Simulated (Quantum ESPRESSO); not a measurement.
**Al (Aluminum, Fm-3m): the Al K absorption edge**

What does one-electron theory with a core hole give for the Al K edge of Al (Aluminum, Fm-3m)?

Program: Quantum ESPRESSO 7.5. Level of theory: X-ray absorption near-edge structure, plane-wave PAW PBEsol, one-electron final states by a Lanczos continued fraction. Results are calculated unless marked as measured.

Most raw output is cut from this account.

## 1. Starting point

The structure is cubic, space group Fm-3m (No. 225). Conventional cell: a = 4.050 Å, b = 4.050 Å, c = 4.050 Å, α = 90.00°, β = 90.00°, γ = 90.00°. Nearest to Al lie 12 Al at 2.86 Å.

## 2. Ground state of the crystal

A plain self-consistent run shows whether there is a gap, which decides the set-up of the core-hole run.

The input, scf.in:

```
&control
   calculation='scf', prefix='x', pseudo_dir='../pp', outdir='tmp', tprnfor=.true.
/
&system
   ibrav=0, nat=1, ntyp=1, nbnd=6
   ecutwfc=40, ecutrho=220
   occupations='smearing', smearing='mv', degauss=0.015
/
&electrons
   conv_thr=1.0e-08, electron_maxstep=120
   mixing_beta=0.5
/
ATOMIC_SPECIES
Al3 1.0 Al.pbesol-nl-kjpaw.UPF
CELL_PARAMETERS angstrom
  0.00000000 2.02480500 2.02480500
  2.02480500 0.00000000 2.02480500
  2.02480500 2.02480500 0.00000000
ATOMIC_POSITIONS crystal
Al3  0.00000000 0.00000000 0.00000000
K_POINTS automatic
11 11 11 0 0 0
```

The input, Al.pbesol-nl-kjpaw.ld1.in:

```
&input
   title='Al', zed=13., rel=1, iswitch=3, dft='PBESOL',
   config='[Ne] 3s2 3p1 3d-1'
/
&inputp
   file_pseudopw='Al.pbesol-nl-kjpaw.UPF', author='',
   lpaw=.true.,
   pseudotype=3,
   lloc=2,
   which_augfun='PSQ',
   rmatch_augfun_nc=.true.,
   nlcc=.true.,
   new_core_ps=.true.,
   rcore=1.8,
   tm=.true.,
   lgipaw_reconstruction=.true., use_paw_as_gipaw=.true.
/
5
3S  1  0  2.00  0.00  1.50  1.90  0.0
3S  1  0  0.00  6.00  1.50  1.90  0.0
3P  2  1  1.00  0.00  1.50  1.90  0.0
3P  2  1  0.00  3.50  1.50  1.90  0.0
3D  3  2  0.00  1.00  1.90  1.90  0.0
```

Command:

```console
> OMP_NUM_THREADS=1 mpirun --oversubscribe --bind-to none -np 4 pw.x -nk 4 -in scf.in > scf.out
```

Run time: 1.4 s. Hardware: 4 MPI ranks of Arm Neoverse V1, shared host; peak memory 0.05 GiB.

Absorbing atoms carry a label of their own (element plus a letter or digit), as the spectrum program needs them as separate species.

The mesh shows no gap, so the system is treated as a metal and the core electron is put at the Fermi level (neutral cell).

## 3. Spectrum without a core hole, Al atom 1

Without a hole the spectrum is the empty density of states of the right symmetry on the absorber, weighted by matrix elements. It needs only the small cell and serves as the baseline.

The absorber has 12 Al at 2.86 Å (cuboctahedral, site symmetry m-3m).

The input, xspectra.in:

```
&input_xspectra
   calculation='xanes_dipole', edge='K'
   prefix='x', outdir='tmp', xiabs=1, xe0=7.7925
   xonly_plot=.false., x_save_file='xanes.sav'
   xniter=3000, xcheck_conv=20, xerror=0.005
   xcoordcrys=.false., xepsilon(1)=1, xepsilon(2)=0, xepsilon(3)=0
/
&plot
   xnepoint=413, xemin=-10, xemax=45, terminator=.true., cut_occ_states=.true.
   xgamma=0.4
/
&pseudos
   filecore='../Al.wfc'
/
&cut_occ
   cut_desmooth=0.1, cut_stepl=0.05, cut_stepu=0.05, cut_ierror=1e-5
/
12 12 12 0 0 0
```

Command:

```console
> OMP_NUM_THREADS=1 mpirun --oversubscribe --bind-to none -np 4 xspectra.x -nk 4 -in xspectra.in > xspectra.out
```

Wall time 18 s (4 MPI ranks); peak memory 0.13 GiB; 73 s of CPU time.

The Al K spectrum, Al atom 1, no core hole (energy from the energy zero of the input (xe0, at the border of filled and empty states); intensity scaled to a mean of 1 over the first 20 eV; the points at xe0, where the cut of filled states can leave a spike, are interpolated):

```
E (eV)  intensity
  -2.0       0.04
  -1.5       0.05
  -1.0       0.07
  -0.5       0.11
   0.0       0.24
   0.5       0.40
   1.0       0.58
   1.5       0.58
   2.0       0.54
   2.5       0.64
   3.0       0.70
   3.5       0.68
   4.0       0.79
   4.5       0.90
   5.0       0.90
   5.5       1.02
   6.0       1.07
   6.5       1.16
   7.0       1.09
   7.5       0.97
   8.0       1.05
   8.5       0.97
   9.0       0.92
   9.5       0.99
  10.0       0.90
  10.5       1.02
  11.0       1.16
  11.5       1.00
  12.0       1.09
  12.5       1.30
  13.0       1.22
  13.5       1.24
  14.0       1.28
  14.5       1.27
  15.0       1.23
  15.5       1.30
  16.0       1.43
  16.5       1.16
  17.0       1.21
  17.5       1.34
  18.0       1.19
  18.5       1.04
  19.0       1.03
  19.5       1.08
  20.0       1.04
  20.5       1.01
  21.0       1.02
  21.5       0.92
  22.0       0.84
  22.5       0.85
  23.0       0.77
  23.5       0.70
  24.0       0.65
  24.5       0.50
  25.0       0.39
  25.5       0.36
  26.0       0.39
  26.5       0.34
  27.0       0.25
  27.5       0.25
  28.0       0.23
  28.5       0.29
  29.0       0.35
  29.5       0.38
  30.0       0.48
  30.5       0.49
  31.0       0.63
  31.5       0.91
  32.0       1.22
```

Main maxima below 24 eV (height): 1.1 eV (0.59), 6.7 eV (1.19), 11.0 eV (1.17), 12.6 eV (1.31), 13.9 eV (1.28), 15.9 eV (1.46) and 17.4 eV (1.35). A K edge sees empty p states on the absorber.

## 4. Another broadening

The final state's lifetime shortens with energy, so measured features broaden above the edge; the saved Lanczos coefficients are redrawn with a width that grows.

The input, xspectra_plot.in:

```
&input_xspectra
   calculation='xanes_dipole', edge='K'
   prefix='x', outdir='tmp', xiabs=1, xe0=7.7925
   xonly_plot=.true., x_save_file='xanes.sav'
   xniter=3000, xcheck_conv=20, xerror=0.005
   xcoordcrys=.false., xepsilon(1)=1, xepsilon(2)=0, xepsilon(3)=0
/
&plot
   xnepoint=413, xemin=-10, xemax=45, terminator=.true., cut_occ_states=.true.
   gamma_mode='variable', gamma_energy(1)=4, gamma_energy(2)=25, gamma_value(1)=0.3, gamma_value(2)=2.5
/
&pseudos
   filecore='../Al.wfc'
/
&cut_occ
   cut_desmooth=0.1, cut_stepl=0.05, cut_stepu=0.05, cut_ierror=1e-5
/
12 12 12 0 0 0
```

Command:

```console
> OMP_NUM_THREADS=1 xspectra.x -in xspectra_plot.in > xspectra_plot.out
```

The job ended after 12 s (1 MPI rank; peak memory 0.16 GiB).

With a Lorentzian half width 0.3 eV up to 4 eV, rising linearly to 2.5 eV at 25 eV, the maxima are 0.9 eV (0.66), 2.9 eV (0.76), 4.6 eV (0.97), 6.7 eV (1.16) and 15.2 eV (1.23).

## 5. Reference energy of the supercell

The photon energy needs a difference of total energies, so the cell and mesh of the coming hole run are first run without a hole.

The input, scf.in:

```
&control
   calculation='scf', prefix='x', pseudo_dir='../pp', outdir='tmp', tprnfor=.true.
/
&system
   ibrav=0, nat=8, ntyp=1, nbnd=16
   ecutwfc=40, ecutrho=220
   occupations='smearing', smearing='mv', degauss=0.015
/
&electrons
   conv_thr=8.0e-08, electron_maxstep=120
   mixing_beta=0.5
/
ATOMIC_SPECIES
Al 1.0 Al.pbesol-nl-kjpaw.UPF
CELL_PARAMETERS angstrom
  0.00000000 4.04961000 4.04961000
  4.04961000 0.00000000 4.04961000
  4.04961000 4.04961000 0.00000000
ATOMIC_POSITIONS crystal
Al   0.00000000 0.00000000 0.00000000
Al   0.00000000 0.00000000 0.50000000
Al   0.00000000 0.50000000 0.00000000
Al   0.50000000 0.00000000 0.00000000
Al   0.00000000 0.50000000 0.50000000
Al   0.50000000 0.00000000 0.50000000
Al   0.50000000 0.50000000 0.00000000
Al   0.50000000 0.50000000 0.50000000
K_POINTS automatic
6 6 6 0 0 0
```

Command:

```console
> OMP_NUM_THREADS=1 mpirun --oversubscribe --bind-to none -np 4 pw.x -nk 4 -in scf.in > scf.out
```

Elapsed: 5.6 s, on 4 MPI ranks; peak memory 0.09 GiB; 22 s of CPU time.

Reference energy: -52756.757 eV with the cores included.

## 6. The atom with a core hole

The frozen core must hold the hole, so the absorber gets a data set of its own.

The input, Al.pbesol-nl-kjpaw-1sch.ld1.in:

```
&input
   title='Al', zed=13., rel=1, iswitch=3, dft='PBESOL',
   config='1s1 2s2 2p6 3s2 3p2 3d-1'
/
&inputp
   file_pseudopw='Al.pbesol-nl-kjpaw-1sch.UPF', author='',
   lpaw=.true.,
   pseudotype=3,
   lloc=2,
   which_augfun='PSQ',
   rmatch_augfun_nc=.true.,
   nlcc=.true.,
   new_core_ps=.true.,
   rcore=1.8,
   tm=.true.,
   zval=4,
   lgipaw_reconstruction=.true., use_paw_as_gipaw=.true.
/
5
3S  1  0  2.00  0.00  1.50  1.90  0.0
3S  1  0  0.00  6.00  1.50  1.90  0.0
3P  2  1  2.00  0.00  1.50  1.90  0.0
3P  2  1  0.00  3.50  1.50  1.90  0.0
3D  3  2  0.00  1.00  1.90  1.90  0.0
```

Command:

```console
> ld1.x < Al.pbesol-nl-kjpaw-1sch.ld1.in > Al.pbesol-nl-kjpaw-1sch.ld1.out
```

It took 0.7 s on 1 MPI rank; peak memory 0.12 GiB.

Removing the core electron and adding it to the valence shell costs the free atom 1569.0 eV.

## 7. Supercell with XCH, Al atom 1

The holes are 5.7 Å apart. The excited electron is kept in the cell, where it fills the lowest empty states and screens the hole.

Edit scf.in of step 5 so:

```diff
@@ -4,3 +4,3 @@
 &system
-   ibrav=0, nat=8, ntyp=1, nbnd=16
+   ibrav=0, nat=8, ntyp=2, nbnd=17
    ecutwfc=40, ecutrho=220
@@ -13,2 +13,3 @@
 ATOMIC_SPECIES
+Al0 1.0 Al.pbesol-nl-kjpaw-1sch.UPF
 Al 1.0 Al.pbesol-nl-kjpaw.UPF
@@ -19,3 +20,3 @@
 ATOMIC_POSITIONS crystal
-Al   0.00000000 0.00000000 0.00000000
+Al0  0.00000000 0.00000000 0.00000000
 Al   0.00000000 0.00000000 0.50000000
```

Command:

```console
> OMP_NUM_THREADS=1 mpirun --oversubscribe --bind-to none -np 4 pw.x -nk 4 -in scf.in > scf.out
```

The job ended after 7 s (4 MPI ranks; peak memory 0.09 GiB).

Energy with the hole: -51189.270 eV, cores included.

## 8. Spectrum with XCH, Al atom 1

The Lanczos recursion gives the spectrum without computing empty bands; each polarisation needs a run of its own on the full k mesh. xe0 is set between filled and empty states, and states below it are cut, here at the Fermi level, which holds the excited electron. The file of filecore holds the core orbital, taken from the hole-free data set.

Edit xspectra.in of step 3 so:

```diff
@@ -2,3 +2,3 @@
    calculation='xanes_dipole', edge='K'
-   prefix='x', outdir='tmp', xiabs=1, xe0=7.7925
+   prefix='x', outdir='tmp', xiabs=1, xe0=7.94
    xonly_plot=.false., x_save_file='xanes.sav'
@@ -17,2 +17,2 @@
 /
-12 12 12 0 0 0
+6 6 6 0 0 0
```

Command:

```console
> OMP_NUM_THREADS=1 mpirun --oversubscribe --bind-to none -np 4 xspectra.x -nk 4 -in xspectra.in > xspectra.out
```

It took 56 s on 4 MPI ranks; peak memory 0.08 GiB.

The Al K spectrum, Al atom 1, excited-electron core hole (neutral cell) (energy from the energy zero of the input (xe0, at the border of filled and empty states); intensity scaled to a mean of 1 over the first 20 eV; the points at xe0, where the cut of filled states can leave a spike, are interpolated):

```
E (eV)  intensity
  -2.0       0.06
  -1.5       0.07
  -1.0       0.10
  -0.5       0.16
   0.0       0.36
   0.5       0.63
   1.0       0.78
   1.5       0.83
   2.0       0.95
   2.5       1.00
   3.0       0.92
   3.5       1.18
   4.0       1.39
   4.5       1.24
   5.0       1.27
   5.5       1.31
   6.0       1.22
   6.5       1.28
   7.0       0.96
   7.5       0.91
   8.0       1.01
   8.5       0.98
   9.0       0.90
   9.5       0.91
  10.0       1.10
  10.5       1.05
  11.0       0.96
  11.5       1.08
  12.0       1.31
  12.5       1.26
  13.0       1.33
  13.5       1.02
  14.0       0.84
  14.5       1.00
  15.0       1.25
  15.5       1.00
  16.0       0.86
  16.5       0.94
  17.0       0.94
  17.5       0.82
  18.0       0.76
  18.5       0.77
  19.0       0.83
  19.5       0.74
  20.0       0.75
  20.5       0.72
  21.0       0.63
  21.5       0.61
  22.0       0.63
  22.5       0.56
  23.0       0.50
  23.5       0.41
  24.0       0.35
  24.5       0.31
  25.0       0.28
  25.5       0.29
  26.0       0.31
  26.5       0.28
  27.0       0.25
  27.5       0.27
  28.0       0.31
  28.5       0.45
  29.0       0.58
  29.5       0.70
  30.0       0.89
  30.5       1.13
  31.0       1.34
  31.5       1.49
  32.0       1.32
```

Main maxima below 24 eV (height): 2.3 eV (1.02), 4.2 eV (1.40), 5.4 eV (1.35), 6.4 eV (1.31), 12.0 eV (1.31), 13.0 eV (1.33) and 15.1 eV (1.26). 

The total-energy difference is 1567.49 eV. One term is added: -13.99 eV, since the hole is spin-paired here and a spin-polarised one costs that much less in the free atom (computed apart). The photon energy is then 1553.50 eV. The tabulated edge of the element is 1559 eV. The functional leaves an error in such absolute values: in the free atom PBEsol prices this hole 3.5 eV below PBE (computed apart), and PBE is itself good to a few eV.

## 9. Another broadening

Edit xspectra_plot.in of step 4 so:

```diff
@@ -2,3 +2,3 @@
    calculation='xanes_dipole', edge='K'
-   prefix='x', outdir='tmp', xiabs=1, xe0=7.7925
+   prefix='x', outdir='tmp', xiabs=1, xe0=7.94
    xonly_plot=.true., x_save_file='xanes.sav'
@@ -17,2 +17,2 @@
 /
-12 12 12 0 0 0
+6 6 6 0 0 0
```

Command:

```console
> OMP_NUM_THREADS=1 xspectra.x -in xspectra_plot.in > xspectra_plot.out
```

It took 2.7 s on 1 MPI rank; peak memory 0.05 GiB.

With a Lorentzian half width 0.3 eV up to 4 eV, rising linearly to 2.5 eV at 25 eV, the maxima are 1.5 eV (0.87), 2.3 eV (1.09), 4.0 eV (1.55), 5.4 eV (1.35), 6.3 eV (1.26) and 12.3 eV (1.14).

## 10. Spectrum with XCH, other settings, Al atom 1

A test of how far the spectrum depends on this setting.

Changed against the first core-hole run: Lanczos tolerance from 0.005 to 0.1.

Edit xspectra.in of step 8 so:

```diff
@@ -4,3 +4,3 @@
    xonly_plot=.false., x_save_file='xanes.sav'
-   xniter=3000, xcheck_conv=20, xerror=0.005
+   xniter=3000, xcheck_conv=20, xerror=0.1
    xcoordcrys=.false., xepsilon(1)=1, xepsilon(2)=0, xepsilon(3)=0
@@ -17,2 +17,2 @@
 /
-6 6 6 0 0 0
+5 5 5 0 0 0
```

Command:

```console
> OMP_NUM_THREADS=1 mpirun --oversubscribe --bind-to none -np 4 xspectra.x -nk 4 -in xspectra.in > xspectra.out
```

Run time: 14 s. Hardware: 4 MPI ranks; peak memory 0.08 GiB; 56 s of CPU time.

These settings depart from the first run's and aren't meant as converged.

This run also has another mesh (5×5×5 against 6×6×6), so the 13 % r.m.s. difference can't be laid on the changed setting alone. Another feature, at 5.8 eV (1.42), becomes the highest below 16 eV; the one at 4.2 eV (1.40) is now at 4.2 eV (1.31).

```
E (eV)  first run  this run
  -2.0       0.06      0.06
  -0.5       0.16      0.19
   1.0       0.78      0.77
   2.5       1.00      0.99
   4.0       1.39      1.27
   5.5       1.31      1.36
   7.0       0.96      0.99
   8.5       0.98      1.01
  10.0       1.10      1.08
  11.5       1.08      1.07
  13.0       1.33      1.25
  14.5       1.00      1.01
  16.0       0.86      0.79
  17.5       0.82      1.01
  19.0       0.83      0.65
  20.5       0.72      0.68
  22.0       0.63      0.67
  23.5       0.41      0.32
  25.0       0.28      0.35
  26.5       0.28      0.25
  28.0       0.31      0.36
  29.5       0.70      0.71
  31.0       1.34      1.37
```

## 11. The atom with a core hole

The transition-state run needs a data set with half a core electron removed.

The input, Al.pbesol-nl-kjpaw-1shch.ld1.in:

```
&input
   title='Al', zed=13., rel=1, iswitch=3, dft='PBESOL',
   config='1s1.5 2s2 2p6 3s2 3p1.5 3d-1'
/
&inputp
   file_pseudopw='Al.pbesol-nl-kjpaw-1shch.UPF', author='',
   lpaw=.true.,
   pseudotype=3,
   lloc=2,
   which_augfun='PSQ',
   rmatch_augfun_nc=.true.,
   nlcc=.true.,
   new_core_ps=.true.,
   rcore=1.8,
   tm=.true.,
   zval=3.5,
   lgipaw_reconstruction=.true., use_paw_as_gipaw=.true.
/
5
3S  1  0  2.00  0.00  1.50  1.90  0.0
3S  1  0  0.00  6.00  1.50  1.90  0.0
3P  2  1  1.50  0.00  1.50  1.90  0.0
3P  2  1  0.00  3.50  1.50  1.90  0.0
3D  3  2  0.00  1.00  1.90  1.90  0.0
```

Command:

```console
> ld1.x < Al.pbesol-nl-kjpaw-1shch.ld1.in > Al.pbesol-nl-kjpaw-1shch.ld1.out
```

It took 0.69 s on 1 MPI rank; peak memory 0.12 GiB.

## 12. Supercell with HCH, Al atom 1

The holes are 5.7 Å apart. Half a hole is Slater's transition state, a compromise that weakens the attraction.

Changed against the first core-hole run: core hole from full to half.

Edit scf.in of step 7 so:

```diff
@@ -4,5 +4,6 @@
 &system
-   ibrav=0, nat=8, ntyp=2, nbnd=17
+   ibrav=0, nat=8, ntyp=2, nbnd=16
    ecutwfc=40, ecutrho=220
    occupations='smearing', smearing='mv', degauss=0.015
+   tot_charge=0.5
 /
@@ -13,3 +14,3 @@
 ATOMIC_SPECIES
-Al0 1.0 Al.pbesol-nl-kjpaw-1sch.UPF
+Al0 1.0 Al.pbesol-nl-kjpaw-1shch.UPF
 Al 1.0 Al.pbesol-nl-kjpaw.UPF
```

Command:

```console
> OMP_NUM_THREADS=1 mpirun --oversubscribe --bind-to none -np 4 pw.x -nk 4 -in scf.in > scf.out
```

The job ended after 6.7 s (4 MPI ranks; peak memory 0.09 GiB).

Energy with the hole: -51993.047 eV, cores included.

## 13. Spectrum with HCH, Al atom 1

Changed against the first core-hole run: core hole from full to half.

The input, xspectra.in:

```
&input_xspectra
   calculation='xanes_dipole', edge='K'
   prefix='x', outdir='tmp', xiabs=1, xe0=7.6544
   xonly_plot=.false., x_save_file='xanes.sav'
   xniter=3000, xcheck_conv=20, xerror=0.005
   xcoordcrys=.false., xepsilon(1)=1, xepsilon(2)=0, xepsilon(3)=0
/
&plot
   xnepoint=413, xemin=-10, xemax=45, terminator=.true., cut_occ_states=.true.
   xgamma=0.4
/
&pseudos
   filecore='../Al.wfc'
/
&cut_occ
   cut_desmooth=0.1, cut_stepl=0.05, cut_stepu=0.05, cut_ierror=1e-5
/
6 6 6 0 0 0
```

Command:

```console
> OMP_NUM_THREADS=1 mpirun --oversubscribe --bind-to none -np 4 xspectra.x -nk 4 -in xspectra.in > xspectra.out
```

Wall time 56 s (4 MPI ranks); peak memory 0.08 GiB.

```
E (eV)  first run  this run
  -2.0       0.06      0.05
  -1.0       0.10      0.08
   0.0       0.36      0.28
   1.0       0.78      0.62
   2.0       0.95      0.66
   3.0       0.92      0.85
   4.0       1.39      0.96
   5.0       1.27      1.09
   6.0       1.22      1.24
   7.0       0.96      1.22
   8.0       1.01      1.00
   9.0       0.90      0.97
  10.0       1.10      0.92
  11.0       0.96      1.15
  12.0       1.31      1.07
  13.0       1.33      1.25
  14.0       0.84      1.28
  15.0       1.25      1.08
  16.0       0.86      1.23
  17.0       0.94      1.08
  18.0       0.76      0.99
  19.0       0.83      0.87
  20.0       0.75      0.87
  21.0       0.63      0.85
  22.0       0.63      0.69
  23.0       0.50      0.66
  24.0       0.35      0.50
  25.0       0.28      0.34
  26.0       0.31      0.33
  27.0       0.25      0.25
  28.0       0.31      0.24
  29.0       0.58      0.38
  30.0       0.89      0.56
  31.0       1.34      0.84
  32.0       1.32      1.41
```

Against the first run the r.m.s. difference is 20 %. A shift of +0.6 eV leaves 12 %. Another feature, at 15.8 eV (1.38), becomes the highest below 16 eV; the one at 4.2 eV (1.40) is now at 4.7 eV (1.18).

## 14. Supercell without a hole, the energy reference

The cell and mesh change for the next run, so it gets a reference energy of its own.

The input, scf.in:

```
&control
   calculation='scf', prefix='x', pseudo_dir='../pp', outdir='tmp', tprnfor=.true.
/
&system
   ibrav=0, nat=2, ntyp=1, nbnd=7
   ecutwfc=40, ecutrho=220
   occupations='smearing', smearing='mv', degauss=0.015
/
&electrons
   conv_thr=2.0e-08, electron_maxstep=120
   mixing_beta=0.5
/
ATOMIC_SPECIES
Al 1.0 Al.pbesol-nl-kjpaw.UPF
CELL_PARAMETERS angstrom
  0.00000000 -2.02480500 -2.02480500
  0.00000000 -2.02480500 2.02480500
  -4.04961000 0.00000000 0.00000000
ATOMIC_POSITIONS crystal
Al   0.00000000 0.00000000 0.00000000
Al   0.50000000 0.50000000 0.50000000
K_POINTS automatic
9 9 6 0 0 0
```

Command:

```console
> OMP_NUM_THREADS=1 mpirun --oversubscribe --bind-to none -np 4 pw.x -nk 4 -in scf.in > scf.out
```

The job ended after 2 s (4 MPI ranks; peak memory 0.05 GiB; 7.9 s of CPU time).

## 15. Supercell with XCH, Al atom 1

A smaller cell brings the holes closer; here they are 2.9 Å apart.

Changed against the first core-hole run: supercell atoms from 8 to 2.

Edit scf.in of step 14 so:

```diff
@@ -4,3 +4,3 @@
 &system
-   ibrav=0, nat=2, ntyp=1, nbnd=7
+   ibrav=0, nat=2, ntyp=2, nbnd=8
    ecutwfc=40, ecutrho=220
@@ -13,2 +13,3 @@
 ATOMIC_SPECIES
+Al0 1.0 Al.pbesol-nl-kjpaw-1sch.UPF
 Al 1.0 Al.pbesol-nl-kjpaw.UPF
@@ -19,3 +20,3 @@
 ATOMIC_POSITIONS crystal
-Al   0.00000000 0.00000000 0.00000000
+Al0  0.00000000 0.00000000 0.00000000
 Al   0.50000000 0.50000000 0.50000000
```

It took 2.4 s on 4 MPI ranks; peak memory 0.05 GiB.

(Continued in part 2 of 2.)

[Logs are printed without paths, hosts, clocks, repeated set-up lines and the standing remarks that a program may print on its own settings, such as how far it seeks lower states.]

[Hosts, paths, dates, database ids (printed as entryN), source tags and the programs' standing remarks are cut or masked in the printed files.]

[Lists of maxima count a maximum above −3 eV only where it reaches 4 % of the highest in the window and stands out from its surroundings by 2 % of it (1.5 % where it reaches 55 %); shoulders and weaker maxima are passed over, and of the rest the first, up to two pre-edge ones and the few strongest are named.]
